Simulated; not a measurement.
# SiC with a Si vacancy: unfolded bands

Wanted: the spectral function A(k,E) of SiC with a Si vacancy along the parent's path.

Method: DFT, LDA, plane-wave PAW, default files, scalar-relativistic.

## 1. The host crystal

Symmetry: F-43m, No. 216, cubic system. The conventional cell has a = 4.358 Å, b = 4.358 Å, c = 4.358 Å, α = 90.00°, β = 90.00°, γ = 90.00°. Si has 4 C at 1.89 Å nearest. Nearest to C lie 4 Si at 1.89 Å. Farther neighbours are not listed.

## 2. The host crystal

The perfect host is the reference for the supercell.

Input file input.yaml:

```yaml
crystal:
  lattice:
    - [0.0, 2.179, 2.179]
    - [2.179, 0.0, 2.179]
    - [2.179, 2.179, 0.0]
  atoms:
    - { symbol: Si, position: [0.0, 0.0, 0.0] }
    - { symbol: C, position: [0.75, 0.75, 0.75] }
kpoints:
  mp_grid: { grid: [16, 16, 16] }
  band_path:
    path:
      - [[0.0, 0.0, 0.0], [-0.5, -0.5, 0.0], [-0.375, -0.375, 0.25]]
      - [[-0.375, 0.0, 0.375], [0.0, 0.0, 0.0], [0.0, 0.0, 0.5], [-0.5, -0.25, 0.25], [-0.5, -0.5, 0.0]]
    npoints: 11
scf:
  occupations: { method: fermi_dirac, width: 0.05 }
  n_extra_bands: 12
hamiltonian:
  xc: lda
  pseudopotentials: { kind: paw }
output:
  forces: true
  stress: true
  dos:
    projected: true
    de: 0.05
    e_range: [-30, 12]
    nscf_kmesh: { grid: [22, 22, 22] }
  fatbands: true
```

On the command line:

```bash
> dft run input.yaml --threads 4 --pin off --max-ram 10240MiB --backend cpu --events-out ev --progress --plain --runs-dir out
```

Numbers of over 12 decimals in the logs are rounded to 6 here.

The log of the run:

```text
scf.n_extra_bands = 12 over 4 filled bands (N_el = 8.0): the run solves 16 bands
Engine: dft, aarch64-unknown-linux-gnu
Pseudopotentials: kind: paw
Pseudopotential: Si, paw, valence charge 4, recommended cutoff 420 eV (normal), Si.paw
Pseudopotential: C, paw, valence charge 4, recommended cutoff 420 eV (normal), C.paw
Functional definition: SPW92
  exchange = slater_x
  correlation = pw_c
Crystal: 2 atoms, lattice volume = 20.692 Å³
Basis set: ecut = 420 eV, 411 PW (Γ)
Bands: 16, of which v1, the nominal top of the filled ones, is band 4 counted from 1 (3 counted from 0)
Symmetry: 24 space group operations
Space group: F-43m (ITA 216), of the structure as read, at distance tolerance 2.7e-5 Å
k-points: 145 of 4096 (time reversal used)
Non-local potential: Si, projectors of the file, l = 0: 2, l = 1: 2, l = 2: 2
Non-local potential: C, projectors of the file, l = 0: 2, l = 1: 2, l = 2: 1
PAW form: soft (Blöchl's): semilocal exchange-correlation on the pseudo side does not see the compensation charge
PAW frozen core: Si, regenerated for the run's functional, and the local potential with it (the file was generated under x = pbe(κ = 0.804, μ = 0.219515), c = pbe(β = 0.066725))
PAW frozen core: C, regenerated for the run's functional, and the local potential with it (the file was generated under x = pbe(κ = 0.804, μ = 0.219515), c = pbe(β = 0.066725))
PAW one-centre angular grid: Si, 110 points (default); XC on 64 Gauss nodes
PAW one-centre angular grid: C, 110 points (default); XC on 64 Gauss nodes
Initial density: superposition of atomic densities (neutral atoms: chi_scale 0, normalization atom), corrected by the library's trained network
Initial wavefunctions: pseudopotential atomic-orbital guess
Functional: x = slater, c = lda
SCF iter   1: F=—  HF=-852.198881 eV  |F-HF|=—  |Δ(HF+E_count)|=         —  Δρ=7.64e-3  dr2=1.26e-2  ethr=1.77e-3  ⟨swp⟩=5.4  Hψ=14372  notcnv=0  defer=471
preconditioner: auto → none  [insulator: Δε(μ)=1.242 eV  Ē_g=23.030 eV  σ=0.050 eV  W_gap=1.00  n_scr=0 (ndim 8)  ℏωp=23.1 eV  f_vac=0.000  D(μ)=0.00/eV (n_scr^D=0)  ε∞_Penn≈2.0]
SCF iter   2: F=—  HF=-852.195592 eV  |F-HF|=—  |Δ(HF+E_count)|=   3.29e-3  Δρ=3.21e-3  dr2=1.98e-3  ethr=1.57e-4  ⟨swp⟩=1.0  Hψ=3480  notcnv=0  defer=711
SCF iter   3: F=—  HF=-852.194981 eV  |F-HF|=—  |Δ(HF+E_count)|=   6.11e-4  Δρ=2.91e-4  dr2=1.27e-5  ethr=2.47e-5  ⟨swp⟩=1.8  Hψ=1678  notcnv=0  defer=711
SCF iter   4: F=—  HF=-852.194977 eV  |F-HF|=—  |Δ(HF+E_count)|=   3.60e-6  Δρ=2.74e-5  dr2=1.20e-7  ethr=1.59e-7  ⟨swp⟩=2.2  Hψ=1929  notcnv=0  defer=711
iter 5 did not close the SCF: its close was put off for the readings that it lacked (scf_convergence_deferred on its scf_iter line)
SCF iter   5: F=-852.194977 eV  HF=-852.194977 eV  |F-HF|=1.79e-10  |Δ(HF+E_count)|=   1.96e-8  Δρ=2.21e-6  dr2=3.36e-10  ethr=1.49e-9  ⟨swp⟩=2.0  Hψ=1824  notcnv=0  defer=711
SCF iter   6: F=-852.194977 eV  HF=-852.194977 eV  |F-HF|=2.16e-12  |Δ(HF+E_count)|=  2.26e-10  Δρ=1.48e-7  dr2=3.71e-12  ethr=4.20e-12  ⟨swp⟩=6.1  Hψ=11731  notcnv=0
SCF 1 converged in 6 iterations: F = -852.194977 eV  dr2 = 3.71e-12
  greatest PAW one-centre occupation: 0.637 electrons in one spin orbital (limit 2), on the C atom at site 1 (counted from 0), in its partial waves of l = 0
NSCF: frozen V_eff on 68 k-points
NSCF: frozen V_eff on 328 k-points
SCF converged after 6 iterations
Free energy (F): -852.194977 eV
Harris-Foulkes:  -852.194977 eV  (|F-HF|=2.16e-12)
Internal energy: -852.194977 eV  (E = F + TS)
E sigma→0 (E₀):  -852.194977 eV
Entropy (-TS):   -0.000000 eV (-0.000 meV/atom)
Fermi energy:    9.948307 eV
--- Per-component energies (eV) ---
  E_band       = 27.042453
  E_kinetic    = 135.698356
  E_local      = -106.255529  (includes V_loc(G=0)·N_el)
  E_nonlocal   = 53.909682
  E_hartree    = 31.769329
  E_xc         = -104.702901
  E_vxc        = -109.364220  (∫ρ·V_xc dr)
  E_paw        = -577.977310  (= ΣΔE_a)
  E_vpaw       = -10.484522  (= ΣTr[D̂ρ^β])
  E_aug_tail   = 0.000012  (compensation charges beyond the density's cutoff)
  E_ewald      = -284.783780
  E_core_change = 0.147163  (= ΣΔE_core)
  E_smearing   = -0.000000  (= −TS)
  E_closure    = 0.000000  (closes the sum)
  Σ components = -852.194977   (vs F -852.194977, Δ=0.00e0)
--- Forces (eV/Å), atoms counted from 1 ---
  atom   1  Si    -0.00000000     0.00000000     0.00000000
  atom   2  C      0.00000000    -0.00000000    -0.00000000
  max |Σ_I F_I| component: 7.40e-17 eV/Å
--- Stress (GPa, compression-positive) ---
       -4.426554       0.000000       0.000000
        0.000000      -4.426554       0.000000
       -0.000000       0.000000      -4.426554
  P = ⅓ Tr σ = -4.4266 GPa (-44.266 kbar)
--- Band table (eV; the first three rows and the last of 145) ---
  k-point 0: bands = [-6.0748, 9.2438, 9.2438, 9.2438, 15.5109, 16.4432, 16.4432, 16.4432, ... 8 higher]
  k-point 1: bands = [-5.9981, 8.8232, 9.1890, 9.1890, 15.6712, 16.5063, 16.5454, 16.5454, ... 8 higher]
  k-point 2: bands = [-5.7691, 7.7738, 9.0420, 9.0420, 15.6886, 16.7929, 16.7929, 16.9944, ... 8 higher]
  k-point 144: bands = [-0.7295, 2.2090, 4.2266, 4.5359, 14.3827, 18.5732, 18.6077, 18.8648, ... 8 higher]
```

It took 3.8 s on 4 threads of Arm Neoverse V1, shared host; peak memory 0.32 GiB.

Numbers from this step:

```yaml
free_energy: -852.1950 eV
fermi_energy: 9.948 eV
symmetry_operations: 24
pressure: -4.427 GPa
gap_on_the_k_mesh: 1.317 eV
zero_of_energy: valence-band maximum
share_of_occupied_states_in_no_projected_shell: 0.0089 of the occupied states in the window
gap_on_the_path: 1.317 eV
least_direct_gap_on_the_path: 4.510 eV
valence_top_on_path: 0 eV
```

The electronic bands at the labelled points (eV, zero at the valence-band maximum; v1 is the highest filled band, c1 the lowest empty one):

```tsv
point	v4	v3	v2	v1	c1	c2
Γ	-15.32	0.00	0.00	0.00	6.27	7.20
0.55 of the way	-13.42	-3.75	-2.14	-2.14	3.57	5.89
X	-10.22	-7.82	-3.19	-3.19	1.32	4.19
0.45 of the way	-10.17	-7.68	-4.09	-3.07	1.96	5.01
U	-10.21	-7.29	-5.57	-2.60	3.04	7.65
jump to K	-10.21	-7.29	-5.57	-2.60	3.04	7.65
0.45 of the way	-13.21	-4.88	-3.34	-0.69	6.38	8.01
Γ	-15.32	0.00	0.00	0.00	6.27	7.20
0.45 of the way	-14.32	-3.74	-0.53	-0.53	6.03	7.82
L	-11.70	-8.55	-1.06	-1.06	5.38	7.14
0.55 of the way	-10.93	-7.72	-4.01	-2.49	5.11	7.35
W	-9.97	-7.04	-5.02	-4.71	5.14	9.33
0.45 of the way	-10.08	-7.45	-4.21	-4.16	3.26	6.16
X	-10.22	-7.82	-3.19	-3.19	1.32	4.19
```

Of the projections kept (Si s, Si p, C s, C p, not projected), the largest for each band there; the rest of the weight can lie on other orbitals:

```tsv
point	v4	v3	v2	v1	c1	c2
Γ	Si s 0.58	C p 0.91	C p 0.91	C p 0.91	C s 0.51	Si p 0.94
X	C s 0.58	C p 0.60	C p 0.63	C p 0.63	Si p 0.52	not projected 0.39
U	C s 0.59	C p 0.53	C p 0.54	C p 0.66	Si p 0.41	not projected 0.44
K	C s 0.59	C p 0.53	C p 0.54	C p 0.66	Si p 0.41	not projected 0.44
Γ	Si s 0.58	C p 0.91	C p 0.91	C p 0.91	C s 0.51	Si p 0.94
L	C s 0.50	C p 0.49	C p 0.79	C p 0.79	C s 0.40	Si p 0.65
```

The electronic bands as a text plot (rows in eV, shown from -8.0 to 4.2 only):

```
    3.9 |            +
    3.4 |      +          ++                                 +
    2.9 |       ++       +
    2.4 |         +     +                                     +
    1.9 |          +   +                                       +
    1.4 |           +++                                         +
    0.9 |
    0.4 |
   -0.1 |**                       *********
   -0.6 |  **                  ***  *    * ***
   -1.1 |   **                *    **         ******
   -1.6 |     *             **    *       *        ***
   -2.2 |    * *          **       *                *
   -2.7 |     * ***     **       *         *         **
   -3.2 |          *****       ** *                    *        *
   -3.7 |      *      *                     *           *     **
   -4.2 |              *      *  *                    *  *   *
   -4.7 |       **      *    * **            *         *  ***
   -5.2 |                *  *                           ****
   -5.7 |         *       **  *
   -6.2 |                    *
   -6.7 |          *        *                 *
   -7.2 |           *    ***                           *******
   -7.7 |            ****                      *      *       ***
         Γ           X  U|K            Γ         L        W     X
```

This run's widths, added to any smearing of the DOS itself: Gaussian 0.1 eV, Lorentzian 0.2 eV plus 0.08 an eV of depth. Table of intensity by binding energy, zero at the valence-band maximum; values in % of the maximum within 13 eV:

```tsv
binding energy (eV)	21.2 eV	150 eV	1486.7 eV	8047.8 eV	9251.7 eV
-1.0	3.05	3.38	1.92	1.32	1.29
-0.5	5.12	5.12	2.53	1.63	1.60
0.0	19.3	15.2	4.84	2.47	2.40
0.5	56.1	43.7	12.5	5.50	5.27
1.0	87.2	72.7	23.1	10.2	9.74
1.5	99.9	89.7	32.4	15.3	14.7
2.0	97.3	94.6	39.2	20.4	19.8
2.5	94.4	98.5	45.6	25.5	24.8
3.0	89.4	99.4	50.6	30.2	29.5
3.5	73.7	87.8	50.8	33.3	32.6
4.0	61.4	78.2	50.4	35.4	34.8
4.5	54.1	72.7	50.4	36.9	36.4
5.0	49.3	69.2	50.3	37.5	36.9
5.5	37.9	58.0	47.3	37.5	37.1
6.0	31.7	53.5	51.6	44.7	44.4
6.5	36.4	62.9	68.5	63.5	63.3
7.0	47.2	79.0	96.6	95.6	95.6
7.5	39.6	65.8	80.7	80.3	80.2
8.0	22.4	39.9	45.6	43.3	43.2
8.5	11.5	25.1	27.3	24.3	24.1
9.0	6.41	21.3	22.3	18.0	17.8
9.5	5.30	28.9	29.0	21.3	20.9
10.0	6.91	54.3	52.8	36.1	35.3
10.5	8.95	81.9	81.3	56.4	55.1
11.0	7.77	89.7	94.1	69.0	67.8
11.5	-	88.2	97.2	74.8	73.7
12.0	-	77.7	88.9	70.8	69.9
12.5	-	65.0	76.9	63.0	62.3
13.0	-	54.4	66.5	55.9	55.3
13.5	-	45.3	57.3	49.3	48.9
14.0	-	36.9	48.3	42.5	42.2
14.5	-	28.6	38.6	34.5	34.3
15.0	-	20.0	27.5	24.8	24.7
15.5	-	12.5	17.0	15.3	15.2
16.0	-	7.98	10.5	9.31	9.24
16.5	-	5.58	7.14	6.25	6.20
```

The spectra weight each projected shell by its atomic cross section (Dirac–Hartree–Slater) and angular factor, for unpolarised light with the analyser at 54.7° from the beam. Broadening, on top of any smearing of the DOS itself: a Gaussian of 0.1 eV and a Lorentzian of 0.2 eV plus 0.08 times the binding energy (full widths), Fermi edge at 300 K. Curves are cut 10 eV under the photon energy, above any shell that the free atom's threshold puts out of reach, or at the lower edge of the window: 11.2 eV at 21.2 eV, 16.8 eV at 150 eV, 16.8 eV at 1486.7 eV, 16.8 eV at 8047.8 eV and 16.8 eV at 9251.7 eV. Dipole terms alone, which is rough above 3 keV; no background, satellites or final-state effects.

How the area divides among the shells (%):

```tsv
shell	21.2 eV	150 eV	1486.7 eV	8047.8 eV	9251.7 eV
Si 3s	0.7	12.7	45.8	69.8	71.1
Si 3p	2.3	23.9	17.1	5.4	4.9
C 2s	3.3	32.6	33.6	24.3	23.6
C 2p	93.7	30.8	3.5	0.5	0.4
```

At this lattice the functional leaves a pressure of -4.4 GPa, which narrows the bands against the functional's own equilibrium.

## 3. Relaxing the atoms

System of this step: Si7C8. The cell holds 15 atoms: 7 Si and 8 C. Cell: a = 6.163 Å, b = 6.163 Å, c = 6.163 Å, α = 60.0°, β = 120.0°, γ = 120.0°. It derives from SiC. How the cell was made: vacancy; removed: Si. Nearest the centre at fractional (0.000, 0.000, 0.500): C8 at 1.89 Å, C9 at 1.89 Å, C13 at 1.89 Å, C11 at 1.89 Å, Si6 at 3.08 Å, Si1 at 3.08 Å, Si4 at 3.08 Å, Si3 at 3.08 Å.

Atoms near a foreign or missing neighbour move off the ideal sites, so they are relaxed first.

Input file input.yaml:

```yaml
crystal:
  lattice:
    - [0.0, -4.358, -4.358]
    - [4.358, 4.358, 0.0]
    - [4.358, 0.0, 4.358]
  atoms:
    - { symbol: Si, position: [0.5, 0.0, 0.0] }
    - { symbol: Si, position: [0.5, 0.5, 0.0] }
    - { symbol: Si, position: [0.5, 0.0, 0.5] }
    - { symbol: Si, position: [0.5, 0.5, 0.5] }
    - { symbol: Si, position: [0.0, 0.0, 0.0] }
    - { symbol: Si, position: [0.0, 0.5, 0.0] }
    - { symbol: Si, position: [0.0, 0.5, 0.5] }
    - { symbol: C, position: [0.125, 0.375, 0.375] }
    - { symbol: C, position: [0.125, 0.875, 0.375] }
    - { symbol: C, position: [0.125, 0.375, 0.875] }
    - { symbol: C, position: [0.125, 0.875, 0.875] }
    - { symbol: C, position: [0.625, 0.375, 0.375] }
    - { symbol: C, position: [0.625, 0.875, 0.375] }
    - { symbol: C, position: [0.625, 0.375, 0.875] }
    - { symbol: C, position: [0.625, 0.875, 0.875] }
kpoints:
  mp_grid: { grid: [6, 6, 6] }
scf:
  occupations: { method: fermi_dirac, width: 0.05 }
  n_extra_bands: 17
hamiltonian:
  xc: lda
  pseudopotentials: { kind: paw }
output:
  forces: true
relax:
  f_tol: 0.04
  max_steps: 40
```

The log of the run:

```text
[...]
Crystal: 15 atoms, lattice volume = 165.536 Å³
Basis set: ecut = 420 eV, 3287 PW (Γ)
Bands: 47, of which v1, the nominal top of the filled ones, is band 30 counted from 1 (29 counted from 0)
Symmetry: 24 space group operations
[...]
k-points: 16 of 216 (time reversal used)
[...]
SCF iter   1: F=—  HF=-6201.041562 eV  |F-HF|=—  |Δ(HF+E_count)|=         —  Δρ=9.56e-3  dr2=3.39e-1  ethr=1.77e-3  ⟨swp⟩=6.2  Hψ=3568  notcnv=0  defer=69
[...]
SCF iter   6: F=-6200.933269 eV  HF=-6200.933269 eV  |F-HF|=3.56e-8  |Δ(HF+E_count)|=   3.27e-7  Δρ=6.27e-6  dr2=9.82e-8  ethr=4.93e-9  ⟨swp⟩=1.8  Hψ=1923  notcnv=0
SCF 1 converged in 6 iterations: F = -6200.933269 eV  dr2 = 9.82e-8
[...]
relax step   1: F+E_penalty+E_count = -6200.93326911 eV  Δ(F+E_penalty+E_count) = +0.000e0 eV  max|allowed force component| = 1.051e0 eV/Å  Δτ_max = 0.0000 Å  (6 SCF iters, dr2 threshold 4.00e-5 eV, accepted)
[...]
iter 1 solved again at ethr=5.31e-4 eV; its pass at ethr=3.10e-3 eV (dr2=3.19e-1 eV) is discarded
[...]
SCF iter   6: F=-6201.588552 eV  HF=-6201.588556 eV  |F-HF|=3.81e-6  |Δ(HF+E_count)|=   1.50e-5  Δρ=3.52e-5  dr2=6.53e-6  ethr=9.48e-8  ⟨swp⟩=4.0  Hψ=2122  notcnv=0
SCF 2 converged in 6 iterations: F = -6201.588552 eV  dr2 = 6.53e-6
[...]
relax step   2: F+E_penalty+E_count = -6201.58855186 eV  Δ(F+E_penalty+E_count) = -6.553e-1 eV  max|allowed force component| = 3.913e-1 eV/Å  Δτ_max = 0.1163 Å  (6 SCF iters, dr2 threshold 6.90e-5 eV, accepted)
SCF iter   1: F=—  HF=-6201.723939 eV  |F-HF|=—  |Δ(HF+E_count)|=         —  Δρ=1.06e-2  dr2=1.41e-1  ethr=1.53e-3  ⟨swp⟩=5.1  Hψ=1841  notcnv=0  defer=132
[...]
SCF iter   6: F=-6201.684888 eV  HF=-6201.684888 eV  |F-HF|=4.82e-7  |Δ(HF+E_count)|=   2.77e-6  Δρ=1.14e-5  dr2=7.31e-7  ethr=1.53e-8  ⟨swp⟩=2.7  Hψ=2513  notcnv=0
SCF 3 converged in 6 iterations: F = -6201.684888 eV  dr2 = 7.31e-7
[...]
relax step   3: F+E_penalty+E_count = -6201.68488755 eV  Δ(F+E_penalty+E_count) = -9.634e-2 eV  max|allowed force component| = 1.253e-1 eV/Å  Δτ_max = 0.0659 Å  (6 SCF iters, dr2 threshold 9.57e-6 eV, accepted)
[...]
relax step   4: F+E_penalty+E_count = -6201.68640505 eV  Δ(F+E_penalty+E_count) = -1.517e-3 eV  max|allowed force component| = 2.368e-3 eV/Å  Δτ_max = 0.0032 Å  (6 SCF iters, dr2 threshold 1.61e-6 eV, accepted)
[...]
SCF iter   6: F=-6201.686405 eV  HF=-6201.686405 eV  |F-HF|=0.00e0  |Δ(HF+E_count)|=  9.09e-13  Δρ=5.25e-9  dr2=5.78e-14  ethr=1.00e-12  ⟨swp⟩=1.0  Hψ=1438  notcnv=0
SCF 5 converged in 6 iterations: F = -6201.686405 eV  dr2 = 5.78e-14
relax step   5: F+E_penalty+E_count = -6201.68640505 eV  Δ(F+E_penalty+E_count) = -3.194e-9 eV  max|allowed force component| = 2.373e-3 eV/Å  Δτ_max = 0.0000 Å  (6 SCF iters, accepted)
SCF converged after 6 iterations
Free energy (F): -6201.686405 eV
[...]
Internal energy: -6201.668731 eV  (E = F + TS)
E sigma→0 (E₀):  -6201.677568 eV
Entropy (-TS):   -0.017674 eV (-1.178 meV/atom)
Fermi energy:    8.813574 eV
[...]
--- Forces (eV/Å), atoms counted from 1 ---
  atom   1  Si    -0.00000000    -0.00000000    -0.00129770
  atom   2  Si    -0.00000000    -0.00000000     0.00000000
  atom   3  Si     0.00129770    -0.00000000     0.00000000
  atom   4  Si    -0.00000000    -0.00129770    -0.00000000
  atom   5  Si    -0.00000000     0.00129770     0.00000000
  atom   6  Si    -0.00129770     0.00000000     0.00000000
  atom   7  Si    -0.00000000    -0.00000000     0.00129770
  atom   8  C     -0.00107203    -0.00107203     0.00107203
  atom   9  C      0.00107203     0.00107203     0.00107203
  atom  10  C     -0.00237253     0.00237253     0.00237253
  atom  11  C     -0.00107203     0.00107203    -0.00107203
  atom  12  C      0.00237253    -0.00237253     0.00237253
  atom  13  C      0.00107203    -0.00107203    -0.00107203
  atom  14  C     -0.00237253    -0.00237253    -0.00237253
  atom  15  C      0.00237253     0.00237253    -0.00237253
  max |Σ_I F_I| component: 5.62e-16 eV/Å
--- Relaxed structure (5 steps of the walk, 5 accepted, 0 SCFs on fresh bases) ---
  F+E_penalty+E_count = -6201.68640505 eV   max|allowed force component| = 2.373e-3 eV/Å
  atoms:
    - { symbol: Si, position: [0.503285, 0.0032849, -0.0032849] }
    - { symbol: Si, position: [0.5, 0.5, 0.0] }
    - { symbol: Si, position: [0.503285, 0.0032849, 0.503285] }
    - { symbol: Si, position: [0.503285, 0.496715, 0.503285] }
    - { symbol: Si, position: [-0.0032849, 0.0032849, -0.0032849] }
    - { symbol: Si, position: [-0.0032849, 0.496715, -0.0032849] }
    - { symbol: Si, position: [-0.0032849, 0.496715, 0.503285] }
    - { symbol: C, position: [0.136854, 0.410562, 0.363146] }
    - { symbol: C, position: [0.136854, 0.863146, 0.363146] }
    - { symbol: C, position: [0.125457, 0.375152, 0.875152] }
    - { symbol: C, position: [0.136854, 0.863146, 0.910562] }
    - { symbol: C, position: [0.624848, 0.375152, 0.374543] }
    - { symbol: C, position: [0.589438, 0.863146, 0.363146] }
    - { symbol: C, position: [0.624848, 0.375152, 0.875152] }
    - { symbol: C, position: [0.624848, 0.874543, 0.875152] }
```

Wall time 9.5 s (4 threads); peak memory 0.48 GiB; 35 s of CPU time.

The steps of the relaxation:

```tsv
step	energy less that of the first step (eV)	largest force component (eV/Å)
1	0.0000	1.0507
2	-0.6553	0.3913
3	-0.7516	0.1253
4	-0.7531	0.0024
5	-0.7531	0.0024
```

The run keeps the 24 symmetry operations that it works with, so distortions that break them were not tested.

The atoms that moved most (Å):

```tsv
atom	dx	dy	dz	length
C11	0.103	-0.103	0.103	0.179
C8	0.103	0.103	-0.103	0.179
C9	-0.103	-0.103	-0.103	0.179
C13	-0.103	0.103	0.103	0.179
Si7	0.000	0.000	0.029	0.029
Si1	0.000	0.000	-0.029	0.029
Si3	0.029	0.000	0.000	0.029
Si5	0.000	0.029	0.000	0.029
```

Numbers from this step:

- free energy: -6201.6864 eV
- energy at zero smearing: -6201.6776 eV
- smearing term TS: 0.01767 eV
- Fermi energy: 8.814 eV

The relaxation ends 50 meV an atom lower, with a largest force component of 0.0024 eV/Å.

[end of part 1 of 2]

[Logs are printed without paths, hosts, clocks, repeated set-up lines and the standing remarks that a program may print on its own settings, such as how far it seeks lower states.]

[Hosts, paths, dates, database ids (printed as entryN), source tags and the programs' standing remarks are cut or masked in the printed files.]

[Maps of the electrostatic potential energy from the program leave out the sawtooth potential of an applied field or a dipole correction, so their vacuum need not be flat; work functions include it.]
